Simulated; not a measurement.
# Cl_F in YOF (R-3m), charge +1

How does the lattice of YOF (R-3m) respond to Cl_F at charge +1, and which states lie at the filling edge? The model is a cell of 36 host atoms with 1 F taken out and 1 Cl put in.

Calculated with an electronic-structure code; plane-wave PAW DFT, PBEsol; relaxation and single points of a defect supercell at fixed charge in a uniform background.

## Step 1: Starting point

The cell holds 36 atoms: 12 Y, 12 O, 11 F and 1 Cl. Cell: a = 7.548 Å, b = 11.323 Å, c = 6.641 Å, α = 73.5°, β = 73.5°, γ = 60.0°. It derives from YOF (space group R-3m). Nearest the centre at fractional (0.435, 0.623, 0.390): Cl11 at 0.00 Å, Y25 at 2.42 Å, Y13 at 2.42 Å, Y31 at 2.42 Å, Y8 at 2.42 Å, F18 at 2.58 Å, F30 at 2.58 Å, F36 at 2.58 Å. The cell carries charge +1.

Structure file:

```xyz
36
Lattice="-3.7742 6.5371 0.0000 -11.3226 0.0000 0.0000 -1.8871 1.0895 6.2730" Properties=species:S:1:pos:R:3 pbc="T T T"
Y    -1.8871    1.0895    1.4039
Y    -5.6613    3.2685    4.8691
O    -3.7742    2.1790    5.4236
O    -3.7742    2.1790    0.8494
F    -5.6613    3.2685    2.4492
F    -1.8871    1.0895    3.8238
Y    -5.6613    1.0895    1.4039
Y    -9.4355    3.2685    4.8691
O    -7.5484    2.1790    5.4236
O    -7.5484    2.1790    0.8494
Cl   -9.4355    3.2685    2.4492
F    -5.6613    1.0895    3.8238
Y    -9.4355    1.0895    1.4039
Y   -13.2096    3.2685    4.8691
O   -11.3226    2.1790    5.4236
O   -11.3226    2.1790    0.8494
F   -13.2096    3.2685    2.4492
F    -9.4355    1.0895    3.8238
Y    -3.7742    4.3581    1.4039
Y    -7.5484    6.5371    4.8691
O    -5.6613    5.4476    5.4236
O    -5.6613    5.4476    0.8494
F    -7.5484    6.5371    2.4492
F    -3.7742    4.3581    3.8238
Y    -7.5484    4.3581    1.4039
Y   -11.3226    6.5371    4.8691
O    -9.4355    5.4476    5.4236
O    -9.4355    5.4476    0.8494
F   -11.3226    6.5371    2.4492
F    -7.5484    4.3581    3.8238
Y   -11.3226    4.3581    1.4039
Y   -15.0967    6.5371    4.8691
O   -13.2096    5.4476    5.4236
O   -13.2096    5.4476    0.8494
F   -15.0967    6.5371    2.4492
F   -11.3226    4.3581    3.8238
```

The host's dielectric constants go in as inputs: (3.57, 3.57, 3.31) for the electrons alone, (13.25, 13.25, 12.58) with the ions, computed on the host (DFPT, PBEsol).

The cell's shortest repeat is 6.6 Å.

Spin is on, and the cell's moment is fixed at 1 μB.

## Step 2: Relaxing the atoms, PBEsol

Each atom starts 0.08 Å or so off its site in a random direction. Forces are taken at the zone centre alone. The cell holds 1 electron fewer than the neutral one, with a uniform background that keeps it neutral on the whole. The electron count is odd, so at least one spin is unpaired; this run locks the moment at 1 μB.

Contents of qp1_M1.relax/input.yaml:

```yaml
crystal:
  lattice:
    - [-1.8870926, 3.26854026, 0.0]
    - [-3.7741852, 0.0, 0.0]
    - [-1.8870926, 1.08951342, 6.27299346]
  atoms:
    - { symbol: "Y", position: [0.25873487, 0.25873487, 0.22379538] }
    - { symbol: "Y", position: [0.74126513, 0.74126513, 0.77620462] }
    - { symbol: O, position: [0.378469, 0.378469, 0.86459301] }
    - { symbol: O, position: [0.621531, 0.621531, 0.13540699] }
    - { symbol: F, position: [0.86985517, 0.86985517, 0.3904345] }
    - { symbol: F, position: [0.13014483, 0.13014483, 0.6095655] }
  supercell: [2, 3, 1]
  defects: [{ substitution: { at: 10, symbol: Cl } }]
total_charge: 1
basis:
  ecutwfc: 420
  xc_grid: 2
hamiltonian:
  xc: pbesol
kpoints:
  mp_grid: { grid: [1, 1, 1] }
magnetization:
  spin_polarized: true
  initial_magnetization: 1
  spin_locking: { lock_magnetization: hard }
scf:
  occupations: { method: fixed }
  max_iter: 80
output:
  forces: true
  charged_corrections:
    epsilon: [3.57, 3.57, 3.31]
    static_epsilon: [13.25, 13.25, 12.58]
relax:
  f_tol: 0.02
  max_steps: 80
  random_displacement: { amplitude: 0.08, seed: 521 }
checkpoint:
  write: "../qp1_M1.relax.run"
  compress: false
  write_wavefunctions: true
  write_every: 100000
```

Command:

```sh
dft run input.yaml --threads 2 --pin off --max-ram 3768MiB --backend cpu --events-out ev --progress --plain --runs-dir out
```

Numbers of over 12 decimals in the logs are rounded to 6 here.

Output:

```text
[... repeated set-up lines and file paths are left out, and long positions are rounded to six places ...]
Engine: dft, aarch64-unknown-linux-gnu
Pseudopotentials: kind: paw
Pseudopotential: Y, paw, valence charge 11, recommended cutoff 420 eV (normal), Y.paw
Pseudopotential: O, paw, valence charge 6, recommended cutoff 420 eV (normal), O.paw
Pseudopotential: F, paw, valence charge 7, recommended cutoff 420 eV (normal), F.paw
Pseudopotential: Cl, paw, valence charge 7, recommended cutoff 420 eV (normal), Cl.paw
Functional definition: PBEsol
  exchange = pbesol_x
  correlation = pbesol_c
Crystal: 36 atoms, lattice volume = 464.305 Å³
Basis set: ecut = 420 eV, 9063 PW (Γ), exchange–correlation on 108×160×90 points (8 copies of the dense FFT grid, shifted against one another)
Bands: 180, of which v1, the nominal top of the filled ones, is band 144 counted from 1 (143 counted from 0)
Symmetry: 1 space group operations
k-points: 1
Non-local potential: Y, projectors of the file, l = 0: 3, l = 1: 2, l = 2: 2, l = 3: 1
Non-local potential: O, projectors of the file, l = 0: 2, l = 1: 2, l = 2: 1
Non-local potential: F, projectors of the file, l = 0: 2, l = 1: 2, l = 2: 1
Non-local potential: Cl, projectors of the file, l = 0: 2, l = 1: 2, l = 2: 2
PAW form: soft (Blöchl's): semilocal exchange-correlation on the pseudo side does not see the compensation charge
PAW frozen core: Y, regenerated for the run's functional, and the local potential with it (the file was generated under x = pbe(κ = 0.804, μ = 0.219515), c = pbe(β = 0.066725))
PAW frozen core: O, regenerated for the run's functional, and the local potential with it (the file was generated under x = pbe(κ = 0.804, μ = 0.219515), c = pbe(β = 0.066725))
PAW frozen core: F, regenerated for the run's functional, and the local potential with it (the file was generated under x = pbe(κ = 0.804, μ = 0.219515), c = pbe(β = 0.066725))
PAW frozen core: Cl, regenerated for the run's functional, and the local potential with it (the file was generated under x = pbe(κ = 0.804, μ = 0.219515), c = pbe(β = 0.066725))
PAW one-centre angular grid: Y, 590 points (default); XC on 64 Gauss nodes
PAW one-centre angular grid: O, 110 points (default); XC on 64 Gauss nodes
PAW one-centre angular grid: F, 110 points (default); XC on 64 Gauss nodes
PAW one-centre angular grid: Cl, 110 points (default); XC on 64 Gauss nodes
Initial density: superposition of atomic densities (chi_scale 0.1, normalization cell, long waves kept (reshape's long-wave potential 0.52 eV rms))
Starting moments: Σ|m| = 1 μB on 36 of 36 sites
Initial wavefunctions: pseudopotential atomic-orbital guess
Functional: x = pbesol(κ = 0.804, μ = 0.123457), c = pbesol(β = 0.046)
SCF iter   1: F=—  HF=-62287.313763 eV  |F-HF|=—  |Δ(HF+E_count)|=         —  Δρ=1.31e-1 (↑1.24e-1 ↓1.31e-1)  dr2=4.63e2  dr2_m=2.77e-1  M=1.000 μB ∫|m|=1.050 μB  β_m=0.30  ethr=3.10e-3  ⟨swp⟩=5.0  Hψ=1069  notcnv=0  defer=64
preconditioner: auto → Resta (q_TF=auto, 2.518 Å⁻¹)  ε∞=4.2  [insulator: Δε(μ)=0.048 eV  Ē_g=15.722 eV  n_scr=122 (ndim 8)  ℏωp=27.9 eV  f_vac=0.000  ε∞_Penn≈4.2]
spin=Collinear: Resta preconditioning applied to the charge; magnetization (m = ρ↑ − ρ↓) channel mixes plain (no charge-response kernel on spin).
SCF iter   2: F=—  HF=-62229.202380 eV  |F-HF|=—  |Δ(HF+E_count)|=    5.81e1  Δρ=3.77e-2 (↑3.21e-2 ↓3.77e-2)  dr2=3.47e1  dr2_m=2.86e-1  M=1.000 μB ∫|m|=1.065 μB  β_m=0.31  ethr=3.10e-3  ⟨swp⟩=4.0  Hψ=960  notcnv=0  defer=64
SCF iter   3: F=—  HF=-62223.348011 eV  |F-HF|=—  |Δ(HF+E_count)|=    5.85e0  Δρ=2.36e-2 (↑2.00e-2 ↓2.36e-2)  dr2=1.34e1  dr2_m=1.32e-1  M=1.000 μB ∫|m|=1.071 μB  β_m=0.46  ethr=3.10e-3  ⟨swp⟩=2.0  Hψ=656  notcnv=0  defer=66
SCF iter   4: F=—  HF=-62220.002969 eV  |F-HF|=—  |Δ(HF+E_count)|=    3.35e0  Δρ=1.46e-2 (↑1.10e-2 ↓1.46e-2)  dr2=4.42e0  dr2_m=9.23e-2  M=1.000 μB ∫|m|=1.115 μB  β_m=0.47  ethr=3.10e-3  ⟨swp⟩=2.0  Hψ=640  notcnv=0  defer=66
SCF iter   5: F=—  HF=-62219.194176 eV  |F-HF|=—  |Δ(HF+E_count)|=   8.09e-1  Δρ=1.62e-2 (↑6.12e-3 ↓1.62e-2)  dr2=2.97e0  dr2_m=1.73e-1  M=1.000 μB ∫|m|=1.155 μB  β_m=0.42  ethr=1.54e-3  ⟨swp⟩=3.0  Hψ=436  notcnv=0  defer=67
SCF iter   6: F=—  HF=-62219.017379 eV  |F-HF|=—  |Δ(HF+E_count)|=   1.77e-1  Δρ=1.31e-2 (↑3.97e-3 ↓1.31e-2)  dr2=1.46e0  dr2_m=1.53e-1  M=1.000 μB ∫|m|=1.171 μB  β_m=0.39  ethr=1.03e-3  ⟨swp⟩=2.0  Hψ=436  notcnv=0  defer=68
SCF iter   7: F=—  HF=-62218.945985 eV  |F-HF|=—  |Δ(HF+E_count)|=   7.14e-2  Δρ=7.79e-3 (↑2.64e-3 ↓7.79e-3)  dr2=4.93e-1  dr2_m=5.04e-2  M=1.000 μB ∫|m|=1.153 μB  β_m=0.39  ethr=5.09e-4  ⟨swp⟩=2.0  Hψ=307  notcnv=0  defer=69
SCF iter   8: F=—  HF=-62218.923710 eV  |F-HF|=—  |Δ(HF+E_count)|=   2.23e-2  Δρ=4.83e-3 (↑1.84e-3 ↓4.83e-3)  dr2=2.10e-1  dr2_m=2.25e-2  M=1.000 μB ∫|m|=1.151 μB  β_m=0.42  ethr=1.72e-4  ⟨swp⟩=2.0  Hψ=361  notcnv=0  defer=69
SCF iter   9: F=—  HF=-62218.931344 eV  |F-HF|=—  |Δ(HF+E_count)|=   7.63e-3  Δρ=2.76e-3 (↑1.02e-3 ↓2.76e-3)  dr2=6.12e-2  dr2_m=6.77e-3  M=1.000 μB ∫|m|=1.149 μB  β_m=0.46  ethr=7.30e-5  ⟨swp⟩=3.0  Hψ=392  notcnv=0  defer=69
SCF iter  10: F=—  HF=-62218.934864 eV  |F-HF|=—  |Δ(HF+E_count)|=   3.52e-3  Δρ=8.37e-4 (↑6.27e-4 ↓8.37e-4)  dr2=7.69e-3  dr2_m=3.86e-4  M=1.000 μB ∫|m|=1.148 μB  β_m=0.46  ethr=2.13e-5  ⟨swp⟩=2.0  Hψ=319  notcnv=0  defer=69
SCF iter  11: F=—  HF=-62218.938026 eV  |F-HF|=—  |Δ(HF+E_count)|=   3.16e-3  Δρ=5.58e-4 (↑2.84e-4 ↓5.58e-4)  dr2=3.01e-3  dr2_m=2.29e-4  M=1.000 μB ∫|m|=1.149 μB  β_m=0.45  ethr=2.68e-6  ⟨swp⟩=2.0  Hψ=513  notcnv=0  defer=69
SCF iter  12: F=—  HF=-62218.939190 eV  |F-HF|=—  |Δ(HF+E_count)|=   1.16e-3  Δρ=1.79e-4 (↑1.19e-4 ↓1.79e-4)  dr2=3.11e-4  dr2_m=1.83e-5  M=1.000 μB ∫|m|=1.149 μB  β_m=0.54  ethr=1.05e-6  ⟨swp⟩=2.0  Hψ=445  notcnv=0  defer=69
SCF iter  13: F=—  HF=-62218.939636 eV  |F-HF|=—  |Δ(HF+E_count)|=   4.46e-4  Δρ=1.13e-4 (↑6.66e-5 ↓1.13e-4)  dr2=1.22e-4  dr2_m=7.10e-6  M=1.000 μB ∫|m|=1.149 μB  β_m=0.56  ethr=1.08e-7  ⟨swp⟩=2.0  Hψ=459  notcnv=0  defer=69
SCF iter  14: F=—  HF=-62218.939756 eV  |F-HF|=—  |Δ(HF+E_count)|=   1.19e-4  Δρ=6.03e-5 (↑3.08e-5 ↓6.03e-5)  dr2=3.74e-5  dr2_m=2.46e-6  M=1.000 μB ∫|m|=1.149 μB  β_m=0.55  ethr=4.26e-8  ⟨swp⟩=2.0  Hψ=463  notcnv=0  defer=69
SCF iter  15: F=—  HF=-62218.939774 eV  |F-HF|=—  |Δ(HF+E_count)|=   1.88e-5  Δρ=7.83e-5 (↑1.86e-5 ↓7.83e-5)  dr2=5.08e-5  dr2_m=5.62e-6  M=1.000 μB ∫|m|=1.149 μB  β_m=0.45  ethr=1.30e-8  ⟨swp⟩=2.0  Hψ=465  notcnv=0  defer=69
[...]
SCF iter   6: F=-62220.700670 eV  HF=-62220.700670 eV  |F-HF|=1.30e-9  |Δ(HF+E_count)|=  4.29e-10  Δρ=5.49e-7 (↑3.00e-7 ↓5.49e-7)  dr2=3.24e-9  dr2_m=1.69e-10  M=1.000 μB ∫|m|=1.142 μB  ethr=4.80e-12  ⟨swp⟩=1.0  Hψ=672  notcnv=0
SCF 9 converged in 6 iterations: F = -62220.700670 eV  dr2 = 3.24e-9
relax step   9: F+E_penalty+E_count = -62220.70067043 eV  Δ(F+E_penalty+E_count) = -4.419e-8 eV  max|allowed force component| = 1.799e-2 eV/Å  Δτ_max = 0.0000 Å  (6 SCF iters, accepted)
NSCF: frozen V_eff on 1 k-points
the band table was solved once a step of the walk had ended and its energy, with any forces and stress, was formed, with the checks that follow a solve (1621 applications of the Hamiltonian). They found nothing against the state; [...]
SCF converged after 6 iterations
Stability checked in part: among states of this total moment the steps that led to this state did not find it unstable. No probe was made; neither looks for a lower state of another moment (fixed_total_moment; see scf.lower_state_search)
Magnetization: 1.0000 μB (144.0000 up, 143.0000 down)
Absolute magnetization: 1.1414 μB (∫|ρ↑−ρ↓|, with the PAW one-centre terms)
Spin contamination: 0.0021 ħ² per cell (⟨S²⟩ above its minimum at these occupations)
Per-site moments (μB) at R_I (Å): [(0.000829285, 0.909228), (0.000269156, 0.919513), (0.076172, 0.920759), [... 33 left out ...]
Free energy (F): -62220.700670 eV
Harris-Foulkes:  -62220.700670 eV  (|F-HF|=1.30e-9)
Internal energy: -62220.700670 eV  (E = F + TS)
E sigma→0 (E₀):  -62220.700670 eV
Fermi energy:    8.432596 (↑ 8.393002, ↓ 8.432596) eV
--- Per-component energies (eV) ---
  E_band       = -1120.289917
  E_kinetic    = 8228.999439
  E_local      = -15879.348683  (includes V_loc(G=0)·N_el)
  E_nonlocal   = 2033.704651
  E_hartree    = 5537.679645
  E_xc         = -3932.743153
  E_vxc        = -4773.099599  (∫ρ·V_xc dr)
  E_paw        = -37882.441889  (= ΣΔE_a)
  E_vpaw       = -1805.956833  (= ΣTr[D̂ρ^β])
  E_aug_tail   = 0.052041  (compensation charges beyond the density's cutoff)
  E_ewald      = -20329.356753
  E_core_change = 2.754029  (= ΣΔE_core)
  E_smearing   = -0.000000  (= −TS)
  E_closure    = -0.000000  (closes the sum)
  E_deformation_potential = 18.881393  (in the stress; not in F)
  Σ components = -62220.700670   (vs F -62220.700670, Δ=0.00e0)
--- Forces (eV/Å), atoms counted from 1 ---
  atom   1  Y      0.01072401     0.00101207    -0.01155568
  atom   2  Y      0.00084460     0.00345236     0.00144838
  atom   3  O     -0.00362415    -0.00541829    -0.00319698
  atom   4  O     -0.00829367     0.00313771    -0.00121470
  atom   5  F      0.00099776    -0.00218542     0.00250772
  atom   6  F     -0.00192229    -0.00134220     0.00305921
  atom   7  Y      0.00152963     0.00207114     0.00939304
  atom   8  Y     -0.01055410    -0.00177688     0.00714131
  atom   9  O     -0.00187755    -0.00840030    -0.00436894
  atom  10  O      0.00664693     0.00234127    -0.00557738
  atom  11  Cl     0.01798508     0.00273242     0.00165409
  atom  12  F     -0.00246596    -0.00167487    -0.00104540
  atom  13  Y     -0.01446367    -0.00360104     0.00105157
  atom  14  Y     -0.00936243    -0.00676132     0.01074164
  atom  15  O      0.00717512     0.00171252    -0.00104987
  atom  16  O      0.00153208     0.00059619     0.00224284
  atom  17  F     -0.00200520    -0.00167067    -0.00111843
  atom  18  F     -0.00035634     0.00124262    -0.00656728
  atom  19  Y     -0.00019684    -0.00208842    -0.00444372
  atom  20  Y      0.00330313     0.01103362    -0.00430479
  atom  21  O      0.00944856    -0.00869201    -0.00216917
  atom  22  O     -0.00547226    -0.00086657     0.00275762
  atom  23  F     -0.00186140    -0.00364509     0.00087018
  atom  24  F     -0.00147275     0.00174911     0.00483333
  atom  25  Y      0.01151051     0.00451784     0.00184560
  atom  26  Y     -0.00616820    -0.00148439    -0.00216236
  atom  27  O     -0.00307177    -0.00572044    -0.00078943
  atom  28  O      0.00716624     0.01197288    -0.00157388
  atom  29  F      0.00486818     0.00308842     0.00367427
  atom  30  F      0.00250941     0.00066947     0.00340873
  atom  31  Y     -0.01236514    -0.01184442     0.00671099
  atom  32  Y     -0.00746707     0.00938240     0.00257571
  atom  33  O      0.00684158    -0.00328880    -0.01016130
  atom  34  O      0.00070142     0.00592747    -0.00154510
  atom  35  F      0.00152468     0.00022350    -0.00166119
  atom  36  F     -0.00231335     0.00360140    -0.00139309
  max |Σ_I F_I| component: 1.76e-5 eV/Å
--- Charged-cell corrections in eV (Makov–Payne, q = +1.000 e, ε = [13.250, 13.250, 12.580]) ---
  F (periodic)     = -62220.700670  (uncorrected; the corrections below are reported, never added to it)
  E_corr1          = +0.195593  (monopole, q²α_M/2ε̄L, of the cell on which ε is isotropic)
  F Makov-Payne    = -62220.505077  (F + E_corr1; no measured alignment; for a localised charge, not one spread in a band: unchecked)
  no potential alignment in this run, which stands beside a crystal: run the host's input off dft write-host-input, and read the two finished runs by dft place-levels (neither reads a slab, a wire or a sheet, whose cell leaves a vacuum)
--- Band table (eV) ---
  k-point 0 ↑: bands = ["-30.9536", "-30.8566", "-30.8154", "-30.8012", [... 172 left out ...] "16.5426", "16.5552", "16.7149", "16.8531"]
  k-point 0 ↓: bands = ["-30.9541", "-30.8579", "-30.8167", "-30.8009", [... 172 left out ...] "16.5504", "16.5643", "16.7296", "16.8643"]
--- Relaxed structure (9 steps of the walk, 9 accepted, 0 SCFs on fresh bases) ---
  F+E_penalty+E_count = -62220.70067043 eV   max|allowed force component| = 1.799e-2 eV/Å
  atoms:
    - { symbol: Y, position: [0.133073, 0.083690, 0.221392] }
    - { symbol: Y, position: [0.372006, 0.248593, 0.775763] }
    - { symbol: O, position: [0.192687, 0.125556, 0.859459] }
    - { symbol: O, position: [0.306133, 0.209416, 0.135041] }
    - { symbol: F, position: [0.437394, 0.290285, 0.384569] }
    - { symbol: F, position: [0.065368, 0.043854, 0.603403] }
    - { symbol: Y, position: [0.125084, 0.415382, 0.235567] }
    - { symbol: Y, position: [0.366173, 0.580212, 0.804605] }
    - { symbol: O, position: [0.189598, 0.461153, 0.869879] }
    - { symbol: O, position: [0.303698, 0.540995, 0.148242] }
    - { symbol: Cl, position: [0.435343, 0.622551, 0.398995] }
    - { symbol: F, position: [0.063487, 0.380160, 0.608478] }
    - { symbol: Y, position: [0.107551, 0.765624, 0.216105] }
    - { symbol: Y, position: [0.370103, 0.915625, 0.768401] }
    - { symbol: O, position: [0.183258, 0.794130, 0.864863] }
    - { symbol: O, position: [0.307388, 0.878116, 0.125475] }
    - { symbol: F, position: [0.437306, 0.955043, 0.384961] }
    - { symbol: F, position: [0.045860, 0.714104, 0.614455] }
    - { symbol: Y, position: [0.625047, 0.087955, 0.222221] }
    - { symbol: Y, position: [0.869881, 0.245661, 0.772307] }
    - { symbol: O, position: [0.687930, 0.126124, 0.863165] }
    - { symbol: O, position: [0.817776, 0.200379, 0.130705] }
    - { symbol: F, position: [0.934779, 0.290663, 0.388079] }
    - { symbol: F, position: [0.562656, 0.045136, 0.603134] }
    - { symbol: Y, position: [0.646817, 0.403059, 0.217272] }
    - { symbol: Y, position: [0.867598, 0.585138, 0.770936] }
    - { symbol: O, position: [0.690324, 0.454247, 0.868454] }
    - { symbol: O, position: [0.814357, 0.541037, 0.126610] }
    - { symbol: F, position: [0.926433, 0.630411, 0.381598] }
    - { symbol: F, position: [0.570315, 0.364887, 0.615177] }
    - { symbol: Y, position: [0.637548, 0.761856, 0.205693] }
    - { symbol: Y, position: [0.867605, 0.919010, 0.764669] }
    - { symbol: O, position: [0.687932, 0.797004, 0.862337] }
    - { symbol: O, position: [0.803940, 0.883381, 0.126335] }
    - { symbol: F, position: [0.935056, 0.957818, 0.386608] }
    - { symbol: F, position: [0.566306, 0.711140, 0.628556] }
```

Elapsed: 87 s, on 2 threads of Arm Neoverse V2, shared host; peak memory 0.83 GiB.

Relaxation path:

| step | energy less that of the first step (eV) | largest force component (eV/Å) |
| --- | --- | --- |
| 1 | 0.0000 | 2.9454 |
| 2 | -1.3119 | 0.9328 |
| 3 | -1.6381 | 0.3262 |
| 4 | -1.7269 | 0.2567 |
| 5 | -1.7535 | 0.1868 |
| 6 | -1.7565 | 0.0863 |
| 7 | -1.7567 | 0.0889 |
| 8 | -1.7609 | 0.0180 |
| 9 | -1.7609 | 0.0180 |

The atoms that moved most (Å, from the sites as typed, ahead of the random displacement, the mean shift of all atoms taken out):

| atom | dx | dy | dz | length |
| --- | --- | --- | --- | --- |
| Y8 | -0.032 | 0.012 | 0.186 | 0.189 |
| Y25 | 0.135 | 0.117 | -0.033 | 0.182 |
| Y13 | -0.045 | -0.141 | -0.040 | 0.154 |
| Y31 | -0.096 | 0.044 | -0.105 | 0.149 |
| F36 | -0.051 | 0.039 | 0.127 | 0.142 |
| F30 | 0.106 | 0.050 | 0.043 | 0.125 |
| F18 | 0.019 | -0.110 | 0.039 | 0.119 |
| Y7 | 0.043 | -0.005 | 0.082 | 0.093 |

The relaxed structure:

```xyz
36
Lattice="-3.7742 6.5371 0.0000 -11.3226 0.0000 0.0000 -1.8871 1.0895 6.2730" Properties=species:S:1:pos:R:3 pbc="T T T"
Y    -1.8676    1.1111    1.3888
Y    -5.6827    3.2770    4.8664
O    -3.7707    2.1960    5.3914
O    -3.7814    2.1483    0.8471
F    -5.6633    3.2783    2.4124
F    -1.8819    1.0847    3.7851
Y    -5.6198    1.0743    1.4777
Y    -9.4698    3.2703    5.0473
O    -7.5785    2.1872    5.4567
O    -7.5514    2.1468    0.9299
Cl   -9.4449    3.2806    2.5029
F    -5.6923    1.0780    3.8170
Y    -9.4825    0.9385    1.3556
Y   -13.2141    3.2566    4.8202
O   -11.3153    2.1403    5.4253
O   -11.3394    2.1461    0.7871
F   -13.1905    3.2781    2.4149
F    -9.4181    0.9692    3.8545
Y    -3.7743    4.3281    1.3940
Y    -7.5220    6.5279    4.8447
O    -5.6533    5.4375    5.4146
O    -5.6019    5.4883    0.8199
F    -7.5514    6.5335    2.4344
F    -3.7728    4.3352    3.7835
Y    -7.4149    4.4650    1.3629
Y   -11.3546    6.5115    4.8361
O    -9.3875    5.4589    5.4478
O    -9.4384    5.4615    0.7942
F   -11.3545    6.4719    2.3938
F    -7.4448    4.3984    3.8590
Y   -11.4205    4.3918    1.2903
Y   -15.1230    6.5047    4.7968
O   -13.2478    5.4366    5.4094
O   -13.2747    5.3931    0.7925
F   -15.1036    6.5338    2.4252
F   -11.3754    4.3868    3.9429
```

The largest force component ends at 0.0180 eV/Å, within the tolerance of 0.02 eV/Å. The energy fell by 1.76 eV, counted from the randomly displaced start.

Neighbours of Cl11 at the end:

| atom | distance (Å) |
| --- | --- |
| Y8 | 2.545 |
| Y31 | 2.571 |
| Y13 | 2.608 |
| Y25 | 2.612 |
| F36 | 2.650 |
| F30 | 2.662 |
| F18 | 2.678 |
| O10 | 2.710 |

(Part 1 of 2 ends here.)

[Logs are printed without paths, hosts, clocks, repeated set-up lines and the standing remarks that a program may print on its own settings, such as how far it seeks lower states.]

[Hosts, paths, dates, database ids (printed as entryN), source tags and the programs' standing remarks are cut or masked in the printed files.]

[A defect's name tells the site on which it was built; relaxed atoms can leave that site.]

[For some hosts the program warned that the k-mesh of the response run may be too coarse for force constants and the static dielectric constant; such warnings are not shown here.]
